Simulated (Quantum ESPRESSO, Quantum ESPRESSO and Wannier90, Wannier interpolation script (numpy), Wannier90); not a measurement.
**Cr: anisotropy of the anomalous Hall effect**

The moments of Cr are set along different axes. Does the Hall vector follow them, and does its size change?

Calculated with Quantum ESPRESSO and Wannier90; PBE, plane waves, spinors with spin–orbit coupling; Wannier interpolation.

### 1. Starting point

Symmetry: Im-3m, No. 229, cubic system. The conventional cell has a = 2.884 Å, b = 2.884 Å, c = 2.884 Å, α = 90.00°, β = 90.00°, γ = 90.00°. Cr has 8 Cr at 2.50 Å nearest.

As a file:

```cif
data_structure
_symmetry_space_group_name_H-M 'P 1'
_symmetry_Int_Tables_number 1
_cell_length_a 2.4975
_cell_length_b 2.4975
_cell_length_c 2.4975
_cell_angle_alpha 109.471
_cell_angle_beta 109.471
_cell_angle_gamma 109.471
_cell_volume 11.99
loop_
_atom_site_label
_atom_site_type_symbol
_atom_site_fract_x
_atom_site_fract_y
_atom_site_fract_z
_atom_site_occupancy
Cr1 Cr 0.00000 0.00000 0.00000 1
```

The cell is taken from the Crystallography Open Database. 

### 2. SCF on spinors, Quantum ESPRESSO

Without spin–orbit coupling the anomalous Hall conductivity of a collinear magnet vanishes, so the run uses two-component states. It also sets the energy scale for the windows of the Wannier step. With the coupling on, the direction of the moments lowers the symmetry and decides which components may be finite.

Starting order: parallel moments, majority spin along (0.00, 0.00, 1.00).

scf.in reads:

```
&control
  calculation = 'scf', prefix = 'w', outdir = './tmp', pseudo_dir = './pseudo'
/
&system
  ibrav = 0, nat = 1, ntyp = 1
  ecutwfc = 80
  occupations = 'smearing', smearing = 'fd', degauss = 0.003675
  nbnd = 29
  noncolin = .true., lspinorb = .true.
  starting_magnetization(1) = 0.268, angle1(1) = 0.0000, angle2(1) = 0.0000
/
&electrons
  conv_thr = 1e-09, mixing_beta = 0.4, mixing_mode = 'plain', electron_maxstep = 100
/
CELL_PARAMETERS angstrom
 -1.44195000 1.44195000 1.44195000
 1.44195000 -1.44195000 1.44195000
 1.44195000 1.44195000 -1.44195000
ATOMIC_SPECIES
 Cr 1.0 Cr.upf
ATOMIC_POSITIONS crystal
 Cr 0.00000000 0.00000000 0.00000000
K_POINTS automatic
 10 10 10 0 0 0
```

Launch:

```console
$ OMP_NUM_THREADS=1 mpirun -n 4 pw.x -nk 4 -in scf.in > scf.out
```

Log:

```text
[excerpt: banner, timings and solver notes left out]
Program PWSCF v.7.5 starts
     bravais-lattice index     =            0
     lattice parameter (alat)  =       4.7196  a.u.
     unit-cell volume          =      80.9296 (a.u.)^3
     number of atoms/cell      =            1
     number of atomic types    =            1
     number of electrons       =        14.00
     number of Kohn-Sham states=           29
[...]
Called by *egterg:
     Called by h_psi:
                                        0.00s GPU  (    1154 calls)
     General routines
     Parallel routines
=------------------------------------------------------------------------------=
   JOB DONE.
=------------------------------------------------------------------------------=
=------------------------------------------------------------------------------=
   JOB DONE.
=------------------------------------------------------------------------------=
[key lines of the parts left out:]
total magnetization       =     0.00     0.00     0.00 Bohr mag/cell
!    total energy              =    -177.98216817 Ry
the Fermi energy is    18.8650 ev
convergence has been achieved in  14 iterations
```

Run time: 36 s. Hardware: 4 MPI ranks of Arm Neoverse V1, shared host.

Read from the output:

- Fermi energy: 18.86 eV
- magnetization: 0, 0, 0 μB
- absolute magnetization: 0 μB

The moments are lost.

### 3. States on the Wannier mesh

This interface needs every point of a uniform mesh, without symmetry, and many empty states for the outer window.

nscf.in reads:

```
&control
  calculation = 'nscf', prefix = 'w', outdir = './tmp', pseudo_dir = './pseudo', verbosity = 'low'
/
&system
  ibrav = 0, nat = 1, ntyp = 1
  ecutwfc = 80
  occupations = 'smearing', smearing = 'fd', degauss = 0.003675
  nbnd = 46
  noncolin = .true., lspinorb = .true.
  starting_magnetization(1) = 0.268, angle1(1) = 0.0000, angle2(1) = 0.0000
  nosym = .true., noinv = .true.
/
&electrons
  conv_thr = 1e-09, mixing_beta = 0.4, mixing_mode = 'plain', electron_maxstep = 100, diago_full_acc = .true.
/
CELL_PARAMETERS angstrom
 -1.44195000 1.44195000 1.44195000
 1.44195000 -1.44195000 1.44195000
 1.44195000 1.44195000 -1.44195000
ATOMIC_SPECIES
 Cr 1.0 Cr.upf
ATOMIC_POSITIONS crystal
 Cr 0.00000000 0.00000000 0.00000000
K_POINTS crystal
343
 0.0000000000 0.0000000000 0.0000000000 0.00291545
 0.0000000000 0.0000000000 0.1428571429 0.00291545
 0.0000000000 0.0000000000 0.2857142857 0.00291545
 ... (the rest of the uniform mesh)
```

Launch:

```console
$ OMP_NUM_THREADS=1 mpirun -n 4 pw.x -nk 4 -in nscf.in > nscf.out
```

Log:

```text
[excerpt: banner, timings and solver notes left out]
[banner, memory and clock lines left out]
     bravais-lattice index     =            0
     lattice parameter (alat)  =       4.7196  a.u.
     unit-cell volume          =      80.9296 (a.u.)^3
     number of atoms/cell      =            1
     number of atomic types    =            1
     number of electrons       =        14.00
     number of Kohn-Sham states=           46
     kinetic-energy cutoff     =      80.0000  Ry
     charge density cutoff     =     320.0000  Ry
[...]
new r_m :   0.4125 (alat units)  1.9469 (a.u.) for type    1
     The potential is recalculated from file :
     ./tmp/w.save/charge-density
     Starting wfcs are   20 randomized atomic wfcs +   26 random wfcs
     Band Structure Calculation
     End of band structure calculation
     Number of k-points >= 100: set verbosity='high' to print the bands.
     the Fermi energy is    18.8689 ev
     (compare with:    18.8650 eV, computed in scf)
     XML data file, pseudopotentials, collected wavefunctions
                                        0.00s GPU  (    2566 calls)
                                        0.00s GPU  (    2566 calls)
```

The job ended after 98 s (4 MPI ranks; 6.5 min of CPU time).

### 4. The interface to Wannier90

Overlaps between neighbouring points give spreads and the position operator; the spin matrices serve the spin current.

pw2wan.in reads:

```
&inputpp
  outdir = './tmp', prefix = 'w', seedname = 'w'
  write_mmn = .true., write_amn = .true., write_spn = .true., spn_formatted = .true.
/
```

Launch:

```console
$ OMP_NUM_THREADS=1 mpirun -n 4 pw2wannier90.x -in pw2wan.in > pw2wannier90.out
```

Log:

```text
[excerpt: banner, timings and solver notes left out]
[banner, memory and clock lines left out]
     Reading nscf_save data
     ./tmp/w.save/
     IMPORTANT: XC functional enforced from input :
     Exchange-correlation= PBE
                           (   1   4   3   4   0   0   0)
     Any further DFT definition will be discarded
     Please, verify this is what you really want
     Reading collected, re-writing distributed wavefunctions
      Spin CASE ( non-collinear )
  Wannier mode is: standalone
  -----------------
  *** Reading nnkp
  -----------------
[...]
0.000000    0.000000    0.000000  0  1  1    1.000000
    0.000000    0.000000    0.000000  1  1  1    1.000000
[... cut ...]
  AMN calculated
  ---------------
  *** Compute  M
  ---------------
  Number of local k points =      343
     341     342     343
  MMN calculated
  ------------------
  *** Compute  Spin
  ------------------
  Number of local k points =      343
     341     342     343
  SPIN calculated
  *** Orbital terms are not computed
  *** SHC terms are not computed
  ----------------
  *** Write bands
  ----------------
  *** Plot info is not printed
  *** Parity info is not printed
  ------------
  *** Stop pp
  ------------
     Internal routines:
     Internal routines:
```

The job ended after 37 s (4 MPI ranks).

### 5. Wannier90

The subspace is chosen for smoothness across the zone with the frozen states kept; with no localisation steps the functions are the projections of the trial orbitals on that subspace.

w.win reads:

```
num_wann = 18
num_bands = 38
exclude_bands = 1-8
dis_win_max = 69.5
dis_froz_max = 21.86
dis_num_iter = 100
dis_conv_tol = 1e-7
dis_mix_ratio = 0.8
num_iter = 0
conv_tol = 1e-6
conv_window = 4
num_print_cycles = 50
guiding_centres = true
spinors = true
spn_formatted = true
write_u_matrices = true
begin projections
f=0.000000,0.000000,0.000000:s;p;d
end projections
begin unit_cell_cart
ang
 -1.44195000 1.44195000 1.44195000
 1.44195000 -1.44195000 1.44195000
 1.44195000 1.44195000 -1.44195000
end unit_cell_cart
begin atoms_frac
Cr 0.00000000 0.00000000 0.00000000
end atoms_frac
mp_grid = 7 7 7
begin kpoints
 0.0000000000 0.0000000000 0.0000000000
 0.0000000000 0.0000000000 0.1428571429
 0.0000000000 0.0000000000 0.2857142857
 ... (the rest of the uniform mesh)
end kpoints
```

Launch:

```console
$ OMP_NUM_THREADS=1 mpirun -n 4 wannier90.x w > wannier90.out
```

Log:

```text
[excerpt: banners, tables of k-points and intermediate centres left out]
                                    SYSTEM
                                    ------
                              Lattice Vectors (Ang)
                    a_1    -1.441950   1.441950   1.441950
                    a_2     1.441950  -1.441950   1.441950
                    a_3     1.441950   1.441950  -1.441950
                   Unit Cell Volume:      11.99252  (Ang^3)
                        Reciprocal-Space Vectors (Ang^-1)
                    b_1    -0.000000   2.178711   2.178711
[...]
 All done: wannier90 exiting
```

Numbers from this step:

```yaml
gauge_invariant_spread: 11.16 Å²
diagonal_spread: 1.06e-5 Å²
off_diagonal_spread: 8.690 Å²
total_spread: 19.85 Å²
```

Interpolated by postw90 (geninterp) along a path through the zone, the model misses the run's bands near the Fermi energy by 5.6 meV r.m.s. (37 meV at most).

### 6. Berry-phase sums

The spin Berry curvature peaks sharply where spin–orbit coupling splits states near the Fermi energy, so the sum is repeated on finer meshes, and a temperature smooths the occupation step.

A script takes Wannier90's subspace and gauge as they are, with no iterations of its own, and reads the exact spin matrices. Pairs of states closer than 0.02 eV are damped in the spin and orbital sums (the key broadening serves the optics alone). Meshes are rounded to multiples of the Wannier mesh, and the results are averaged over the point group, which imposes its zeros and equalities. Vectors are given as (σ_yz, σ_zx, σ_xy). The axis is that of the majority spin, which the programs print as a positive magnetization (up less down electrons); the magnetic moment of electrons points against their spin, so papers that count along it give the other sign.

berry.in reads:

```
seed = w
model = wannier90
reduce_mesh = true
fermi_energy = 18.86498
temperature = 300
threads = 4
electrons = 6
meshes = 49 49 49  105 105 105  154 154 154
outer_window = 10.82 69.5
frozen_window = 10.82 21.86
broadening = 0.05
```

Launch:

```console
$ python berry.py berry.in
```

Log:

```text
Wannier interpolation of Berry-phase quantities

 bands 38, functions 18, k-points 343 (7 7 7), neighbours 12
 states in the outer window: 30 to 36; frozen: 10 to 12
 subspace: Omega_I = 11.1648 A^2 [...]; least singular value of the projections 1.70e-01; [...]; share on the trial orbitals 0.9932
 total spread 19.8544 A^2
   n      centre (A)                     spread (A^2)
   1    0.0000    0.0000    0.0000     1.7568
   2    0.0000    0.0000    0.0000     1.7568
   3    0.0000    0.0000    0.0000     1.6971
   4    0.0000    0.0000    0.0000     1.6971
   5    0.0000    0.0000    0.0000     1.6971
   6    0.0000    0.0000    0.0000     1.6971
[...]
sums are averaged over 96 operations of the point group (48 with time reversal)
 Fermi level of the model for 6 electrons at 300 K: 18.8330 eV (-32 meV from the typed one)
 model ready after 6 s

 anomalous Hall conductivity at the Fermi level (S/cm)
   mesh            T = 0: yz          zx          xy    |  T: yz          zx          xy       seconds   points summed
   49   49   49          0.0         0.0         0.0  |         0.0         0.0         0.0      16.5    117649
  105  105  105          0.0         0.0         0.0  |         0.0         0.0         0.0       6.0     41160
  154  154  154          0.0         0.0         0.0  |         0.0         0.0         0.0      16.1    112504
 mesh 49 49 49: spin Hall z:xy x:yz y:zx    -161.5    -161.5    -161.5; orbital    4673.7    4673.7    4673.7; Nernst   0.000   0.000   0.000
 mesh 105 105 105: spin Hall z:xy x:yz y:zx    -160.4    -160.4    -160.4; orbital    4674.6    4674.6    4674.6; Nernst   0.000   0.000   0.000
 mesh 154 154 154: spin Hall z:xy x:yz y:zx    -160.3    -160.3    -160.3; orbital    4674.3    4674.3    4674.3; Nernst   0.000   0.000   0.000
 largest part removed by the averaging on the shifted mesh 49 49 49 (noise of model and mesh): ahc 0, shc 8, ohc 6

 at the Fermi level, T = 300 K: states below 6.000, density of states 0.688 /eV a cell
[...]
plasma energies xx yy zz (eV):    6.646    6.646    6.646
[...]
spin Hall conductivity ((hbar/e) S/cm); rows current, columns field
   x         0.0        0.0        0.0
             0.0        0.0     -160.3
             0.0      160.3        0.0
   y         0.0        0.0      160.3
             0.0        0.0        0.0
          -160.3        0.0        0.0
   z         0.0     -160.3        0.0
           160.3        0.0        0.0
             0.0        0.0        0.0
 orbital (atom-centred) Hall conductivity ((hbar/e) S/cm); rows current, columns field
   x         0.0        0.0        0.0
             0.0        0.0     4674.3
             0.0    -4674.3        0.0
   y         0.0        0.0    -4674.3
             0.0        0.0        0.0
          4674.3        0.0        0.0
   z         0.0     4674.3        0.0
         -4674.3        0.0        0.0
             0.0        0.0        0.0
[...]
done after 45 s
```

Elapsed: 45 s, on 4 threads; peak memory 0.49 GiB.

Counting electrons on the dense mesh moves the Fermi energy by -32 meV from the typed one; the mesh and smearing of the self-consistent run and the miss of the model all enter. All sums of the script use the moved value.

The model follows the run's bands within 1.5 eV of the Fermi energy to 5.6 meV r.m.s. and 37 meV at worst, inside the 50 and 400 meV that were set as limits.

On the meshes from coarse to fine the spin Hall component z:xy at 300 K reads -162, -160 and -160 (hbar/e) S/cm. The last step changes it by under 1 %, so at the Fermi energy the sum has settled for this model.

T = 300 K, mesh [154, 154, 154]. Spin Hall conductivity, z:xy = x:yz = y:zx against shift of the Fermi energy, zero at the neutral filling:

shift of the Fermi energy (eV), spin Hall conductivity, z:xy = x:yz = y:zx ((hbar/e) S/cm) and a bar from the least value:
```
    -1.50       -298 
    -1.35       -106 #########
    -1.20        -66 ##########
    -1.05        -89 #########
    -0.95       -197 #####
    -0.80       -205 ####
    -0.65       -252 ##
    -0.50       -228 ###
    -0.35       -206 ####
    -0.20       -185 #####
    -0.05       -165 ######
     0.00       -160 ######
     0.05       -156 ######
     0.20       -146 #######
     0.35       -133 #######
     0.50       -122 ########
     0.65       -109 #########
     0.80        -98 #########
     0.95         56 ################
     1.05        195 ######################
     1.20        365 ##############################
     1.35        134 ####################
     1.50         75 #################
```

[end of part 1 of 2]

[Logs and program files are shortened in this print: banners, set-up blocks, solver, clock and traceback lines can be left out without a mark of their own.]

[Logs are printed without paths, hosts, clocks, repeated set-up lines and the standing remarks that a program may print on its own settings, such as how far it seeks lower states.]

[Hosts, paths, dates, database ids (printed as entryN), source tags and the programs' standing remarks are cut or masked in the printed files.]

[Where a cell is said to come from a database of computed structures, the database is the Materials Project.]

[Lattice constants of own cells that a recipe calls measured were typed without a cited source.]
